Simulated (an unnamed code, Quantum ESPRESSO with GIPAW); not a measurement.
# K2Te: NMR parameters from first principles

Wanted: NMR shieldings for each site of K2Te.

Program: Quantum ESPRESSO with GIPAW 8.0dev (patched build). Level of theory: DFT, PBE, plane-wave PAW (pslibrary 1.0.0 recipes), scalar-relativistic, GIPAW; a patched development version of the program. Results are calculated unless marked as measured.

**1. The structure**

It takes space group Fm-3m (No. 225, cubic). The conventional cell has a = 8.152 Å, b = 8.152 Å, c = 8.152 Å, α = 90.00°, β = 90.00°, γ = 90.00°. Nearest to Te lie 8 K at 3.53 Å. Nearest to K lie 4 Te at 3.53 Å. Farther neighbours and most contacts between anions are not listed.

Structure file:

```cif
data_structure
_symmetry_space_group_name_H-M 'Fm-3m'
_symmetry_Int_Tables_number 225
_cell_length_a 8.1520
_cell_length_b 8.1520
_cell_length_c 8.1520
_cell_angle_alpha 90.000
_cell_angle_beta 90.000
_cell_angle_gamma 90.000
_cell_volume 541.74
loop_
_atom_site_label
_atom_site_type_symbol
_atom_site_symmetry_multiplicity
_atom_site_Wyckoff_symbol
_atom_site_fract_x
_atom_site_fract_y
_atom_site_fract_z
_atom_site_occupancy
Te1 Te 4 a 0.00000 0.00000 0.00000 1
K1 K 8 c 0.25000 0.25000 0.75000 1
```

The cell is an entry of the Crystallography Open Database; it need not be the form that is stable at ambient conditions.

A relaxation of the atoms beforehand (unnamed code) moved none by more than 0.003 Å.

**2. The SCF step**

First the ground state. The response equations take the occupied wavefunctions as exact, so conv_thr is set much tighter than for an energy. No empty states are asked for: the response is solved without them. The mesh has a spacing of 0.27 Å⁻¹ at most. The PAW files were made with ld1.x from the pslibrary 1.0.0 recipes, with GIPAW reconstruction switched on.

Input file scf.in:

```
&control
  calculation = 'scf'
  prefix = 'x'
  outdir = './tmp/'
  pseudo_dir = './'
/
&system
  ibrav = 0
  nat = 3
  ntyp = 2
  ecutwfc = 55
  ecutrho = 330
  nbnd = 12
/
&electrons
  conv_thr = 1.0d-10
  mixing_beta = 0.7
  electron_maxstep = 100
/
ATOMIC_SPECIES
  Te 127.600 Te.pbe-n-kjpaw_psl.1.0.0-gipaw.UPF
  K 39.098 K.pbe-spn-kjpaw_psl.1.0.0-gipaw.UPF
CELL_PARAMETERS angstrom
  0.00000000 4.07600000 4.07600000
  4.07600000 0.00000000 4.07600000
  4.07600000 4.07600000 0.00000000
ATOMIC_POSITIONS crystal
  Te 0.00000000 0.00000000 0.00000000
  K 0.75000000 0.75000000 0.75000000
  K 0.25000000 0.25000000 0.25000000
K_POINTS automatic
  5 5 5 0 0 0
```

The run is started by

```sh
$ mpirun -np 2 pw.x -nk 2 -in scf.in > scf.out
```

Log:

```text
[...]
as large as its charge; the limit is 4.5
     Functions over the limit replaced by smooth ones with the moment of the charge, as mend_augmentation asks: 2
     This moves results (see INPUT_PW). Waves and levels in the save fit builds from 8.0dev_s219 on
     using ibrav=0 with symmetry is DISCOURAGED, use correct ibrav instead

     bravais-lattice index     =            0
     lattice parameter (alat)  =      10.8930  a.u.
     unit-cell volume          =     913.9641 (a.u.)^3
     number of atoms/cell      =            3
     number of atomic types    =            2
     number of electrons       =        24.00
     number of Kohn-Sham states=           12
     kinetic-energy cutoff     =      55.0000  Ry
     charge density cutoff     =     330.0000  Ry
     scf convergence threshold =      1.0E-10
     mixing beta               =       0.7000
     number of iterations used =            8  plain     mixing
     Exchange-correlation= SLA-PW-PBX-PBC
                           (   1   4   3   4   0   0   0)
[...]
Te                6.00   127.60000     Te( 1.00)
     K                 9.00    39.09800     K ( 1.00)

     48 Sym. Ops., with inversion, found
[...]
number of k points=    10
[...]
Dense  grid:    92769 G-vectors     FFT dimensions: (  64,  64,  64)

     Smooth grid:    50333 G-vectors     FFT dimensions: (  54,  54,  54)

     Initial potential from superposition of free atoms

     starting charge      23.9621, renormalised to      24.0000
     Starting wfcs are   20 randomized atomic wfcs

     Self-consistent Calculation

     iteration #  1     ecut=    55.00 Ry     beta= 0.70
     Davidson diagonalization with overlap
     ethr =  1.00E-02,  avg # of iterations =  1.0

     Threshold (ethr) on eigenvalues was too large:
     Diagonalizing with lowered threshold

     Davidson diagonalization with overlap
     ethr =  7.72E-04,  avg # of iterations =  2.2

     total energy              =    -588.78193715 Ry
     estimated scf accuracy    <       0.16919641 Ry

     iteration #  2     ecut=    55.00 Ry     beta= 0.70
     Davidson diagonalization with overlap
     ethr =  7.05E-04,  avg # of iterations =  3.9

     total energy              =    -588.83538055 Ry
     estimated scf accuracy    <       0.05954507 Ry

     iteration #  3     ecut=    55.00 Ry     beta= 0.70
[...]
total energy              =    -588.84540893 Ry
     estimated scf accuracy    <       0.00154452 Ry

[...]
total energy              =    -588.84716566 Ry
[...]
iteration # 13     ecut=    55.00 Ry     beta= 0.70
     Davidson diagonalization with overlap
     ethr =  5.14E-12,  avg # of iterations =  5.9

     total energy              =    -588.84716568 Ry
     estimated scf accuracy    <          3.7E-10 Ry

     iteration # 14     ecut=    55.00 Ry     beta= 0.70
     Davidson diagonalization with overlap
     ethr =  1.52E-12,  avg # of iterations =  3.1

     End of self-consistent calculation
     [one-electron energies left out]

!    total energy              =    -588.84716568 Ry
     total all-electron energy =    -15997.916042 Ry
     estimated scf accuracy    <          3.1E-11 Ry

     The total energy is the sum of the following terms:
     one-electron contribution =     -58.80078740 Ry
     hartree contribution      =      36.33208436 Ry
     xc contribution           =     -39.16824885 Ry
     ewald contribution        =     -81.63282835 Ry
     one-center paw contrib.   =    -445.57738543 Ry

     convergence has been achieved in  14 iterations
[...]
JOB DONE.
```

Run time: 31 s. Hardware: 2 MPI ranks of Arm Neoverse V2, shared host; peak memory 0.48 GiB.

It converged in 14 cycles to an estimated accuracy of 3e-11 Ry, on 10 irreducible k-points.

**3. Shieldings**

The job finds the current that a weak uniform field induces (applied as a long wave, q_gipaw) and the field that this current makes at each nucleus. On atoms with p or d valence electrons much of the paramagnetic part arises close to the nucleus, where the PAW partial waves rebuild the true states. pawproj makes the reconstruction use the PAW data sets' own projectors.

Input file nmr.in:

```
&inputgipaw
  job = 'nmr'
  prefix = 'x'
  tmp_dir = './tmp/'
  restart_mode = 'from_scratch'
  verbosity = 'low'
  q_gipaw = 0.01
  spline_ps = .true.
  conv_threshold = 1.0d-14
  use_nmr_macroscopic_shape = .true.
  pawproj(1) = .true.
  pawproj(2) = .true.
/
```

The run is started by

```sh
$ mpirun -np 2 gipaw.x -nk 2 -in nmr.in > nmr.out
```

Log:

```text
[banner, memory and clock lines left out]
[a note of our patched build left out]

     Parallelizing q-star over 1 images

     IMPORTANT: XC functional enforced from input :
     Exchange-correlation= PBE
                           (   1   4   3   4   0   0   0)
     Any further DFT definition will be discarded
     Please, verify this is what you really want

     In Te.pbe-n-kjpaw_psl.1.0.0-gipaw.UPF the largest augmentation function (projectors 2 and 3, L = 1) is 8.0 times
     as large as its charge; the limit is 4.5
     Functions over the limit replaced by smooth ones with the moment of the charge, as in the saved run: 2
[...]
projs nearly linearly dependent: l=0  n1,n2= 1, 2  s=  0.99585241
[...]
alpha_pv=     59.0688 eV

     spline_ps is .false., expect some extrapolation errors

     q-space interpolation up to    66.00 Rydberg

     GIPAW job: nmr
     NMR macroscopic correction: yes
             0.6667          0.0000          0.0000
             0.0000          0.6667          0.0000
             0.0000          0.0000          0.6667
[...]
Computing the magnetic susceptibility     isolve=0    ethr=  0.1000E-13
     Starting from scratch
     k-point #    1 of     5      pool #  1    cpu time:       2.1
[...]
End of magnetic susceptibility calculation

     f-sum rule (1st term):
           -26.1642         -0.0000         -0.0000
            -0.0000        -26.1642         -0.0000
            -0.0000         -0.0000        -26.1642

     f-sum rule (2nd term):
            -0.3289         -0.0000          0.0000
             0.0000         -0.3289          0.0000
             0.0000          0.0000         -0.3289

     f-sum rule (should be   -26.4878):
           -26.4932         -0.0000         -0.0000
            -0.0000        -26.4932         -0.0000
            -0.0000         -0.0000        -26.4932

[... susceptibilities left out ...]
     Contributions to the NMR chemical shifts: -------------------------------

     Macroscopic shape contribution in ppm:                    7.01
             7.0111          0.0000          0.0000
             0.0000          7.0111          0.0000
             0.0000          0.0000          7.0111

     Core contribution in ppm:

     Atom  1  Te  pos: (  0.000000  0.000000  0.000000)  core sigma:        5554.20
     Atom  2  K   pos: (  1.060660  1.060660  1.060660)  core sigma:        1193.41
     Atom  3  K   pos: (  0.353553  0.353553  0.353553)  core sigma:        1193.41

     Bare contribution in ppm:

     Atom  1  Te  pos: (  0.000000  0.000000  0.000000)  bare sigma:          46.83
[...]
Atom  2  K   pos: (  1.060660  1.060660  1.060660)  bare sigma:         105.14
[...]
Atom  3  K   pos: (  0.353553  0.353553  0.353553)  bare sigma:         105.14
[...]
Diamagnetic contribution in ppm:

     Atom  1  Te  pos: (  0.000000  0.000000  0.000000)  dia sigma:         -10.94
[...]
Atom  2  K   pos: (  1.060660  1.060660  1.060660)  dia sigma:          -4.15
[...]
Atom  3  K   pos: (  0.353553  0.353553  0.353553)  dia sigma:          -4.15
[...]
Paramagnetic contribution in ppm:

     Atom  1  Te  pos: (  0.000000  0.000000  0.000000)  para sigma:       -2381.00
[...]
Atom  2  K   pos: (  1.060660  1.060660  1.060660)  para sigma:        -362.00
[...]
Atom  3  K   pos: (  0.353553  0.353553  0.353553)  para sigma:        -362.00
[...]
Paramagnetic US occ-occ contribution in ppm:

     Atom  1  Te  pos: (  0.000000  0.000000  0.000000)  para_oo sigma:           2.96
[...]
Atom  2  K   pos: (  1.060660  1.060660  1.060660)  para_oo sigma:          -0.75
[...]
Atom  3  K   pos: (  0.353553  0.353553  0.353553)  para_oo sigma:          -0.75
[...]
Paramagnetic US L_R Q_R contribution in ppm:

     Atom  1  Te  pos: (  0.000000  0.000000  0.000000)  para_lq sigma:         815.93
[...]
Atom  2  K   pos: (  1.060660  1.060660  1.060660)  para_lq sigma:         115.74
[...]
Atom  3  K   pos: (  0.353553  0.353553  0.353553)  para_lq sigma:         115.74
[...]
Total NMR chemical shifts in ppm: ---------------------------------------
     (adopting the Simpson convention for anisotropy and asymmetry)-----------

     Atom  1  Te  pos: (  0.000000  0.000000  0.000000)  Total sigma:        4034.99
          4034.9939          0.0000         -0.0000
             0.0000       4034.9939          0.0000
            -0.0000          0.0000       4034.9939

     Te      1    anisotropy:     -0.00    eta:    0.0000
[...]
Atom  2  K   pos: (  1.060660  1.060660  1.060660)  Total sigma:        1054.40
          1054.4049         -0.0000         -0.0000
            -0.0000       1054.4049         -0.0000
            -0.0000         -0.0000       1054.4049

     K       2    anisotropy:      0.00    eta:    0.0000
[...]
Atom  3  K   pos: (  0.353553  0.353553  0.353553)  Total sigma:        1054.40
[... its tensor is left out ...]
```

The job ended after 3.9 min (2 MPI ranks; peak memory 0.42 GiB).

The f-sum rule is met to 0.0054 of 26.5 (0.02 %). Converged shieldings require that this miss be small, but a small miss does not prove them. This build smooths some augmentation functions of the files as it reads them, which, it says, moves results; by how much was not measured here.

From the symmetric part of each tensor, with principal values σ11 ≤ σ22 ≤ σ33: σ_iso is their mean, the span is σ33 − σ11 and the skew 3(σ_iso − σ22)/span. (gipaw.x prints an anisotropy in another convention.)

| site | atom no. | atoms in cell | σ_iso (ppm) | span (ppm) | skew |
| --- | --- | --- | --- | --- | --- |
| Te | 1 | 1 | 4028 | 0 | - |
| K | 2 | 2 | 1047.4 | 0.0 | - |

The printed totals hold a macroscopic shape term of 7.0 ppm, which is taken off the shieldings here and below (some reference lines add a sphere's term back, as they say). It is the term of a spherical sample, from the valence susceptibility, a rough estimate, since the susceptibility converges slowly and lacks part of the PAW terms. Differences within the crystal don't depend on it, but shieldings of different compounds can't be compared to better than a few ppm without it.

Te and K sit on cubic site symmetry, where the tensor must be isotropic.

The quadrupolar nuclei (39K) sit on sites where the field gradient vanishes by symmetry, so they have no quadrupolar coupling.

**4. Sites, surroundings and shifts**

Covalently bonded atoms count as neighbours within 1.18 times the sum of their radii. Otherwise a cation's neighbours lie within 1.2 times its shortest bond (1.3 for large cations, each anion's radius taken off where they differ), and an anion's are the cations that count it.

| site | atom no. | atoms in cell | surroundings | bonds (Å) | σ_iso (ppm) |
| --- | --- | --- | --- | --- | --- |
| Te | 1 | 1 | bound to K8 | 3.530 | 4028 |
| K | 2 | 2 | KTe4 | 3.530 | 1047.4 |

**5. What the settings change**

Each row names what was changed: another mesh tests the sampling of the zone; another cutoff tests the basis; another functional shows how far the paramagnetic term hangs on the exchange-correlation form.

Changes of σ_iso (ppm) against the run above (PBE, cutoffs 55 and 330 Ry, mesh 5×5×5, 8.9 min). Times are CPU times of pw.x and gipaw.x together, on 2 MPI ranks of Arm Neoverse V2, shared host; on a shared host they are rough.

| run | CPU time | f-sum miss | Te | K |
| --- | --- | --- | --- | --- |
| mesh 6×6×6 | 14 min | 0.0028 | +19.3 | +0.9 |
| cutoffs 35 and 280 Ry (coarse on purpose) | 4.6 min | 4.0e-4 | +2.0 | -4.6 |
| revPBE | 9 min | 0.0042 | +122.0 | +16.5 |

The largest move is +122.0 ppm, on Te, from revPBE.

**6. What came out**

```
125Te shielding without shape term : 4028 ppm
39K shielding without shape term   : 1047.4 ppm
```

125Te has one site (bound to K8), with isotropic shielding 4028 ppm (shape term left out). A shift needs a reference, δ = σ_ref − σ, fixed on measured compounds; for 125Te of this kind at this level too few were at hand, or they scattered too widely about a line, so none is given. Going to mesh 6×6×6 changes no isotropic shielding by more than 19.3 ppm, a first measure of the error left in that respect. A higher cutoff was not carried through on these files. The cheaper run with cutoffs 35 and 280 Ry takes about 50 % of the time and is off by 2.0 ppm on Te, and by 4.6 ppm at most. The largest change with the functional is 122.0 ppm in absolute shielding; part of that drops out once each functional has its own reference line. Spin-orbit coupling is missing, which matters for Te. The scalar-relativistic files are used with non-relativistic response operators, which weighs most on the heavy atoms' own shieldings. This build of gipaw.x prints that it is not audited and that its numbers are no references by themselves. It also reports spline_ps as false although the input sets it; why was not traced. 1 further run of this session failed or came with warnings and is not shown (1 cut off at the time limit).

[Banner, clock, file and message-heading lines were taken out of the pw.x and gipaw.x logs.]

[Logs are printed without paths, hosts, clocks, repeated set-up lines and the standing remarks that a program may print on its own settings, such as how far it seeks lower states.]

[Hosts, paths, dates, database ids (printed as entryN), source tags and the programs' standing remarks are cut or masked in the printed files.]

[Where no reference line passes its bar on scatter, no shift is given, so a measured shift of this compound may stand uncompared.]
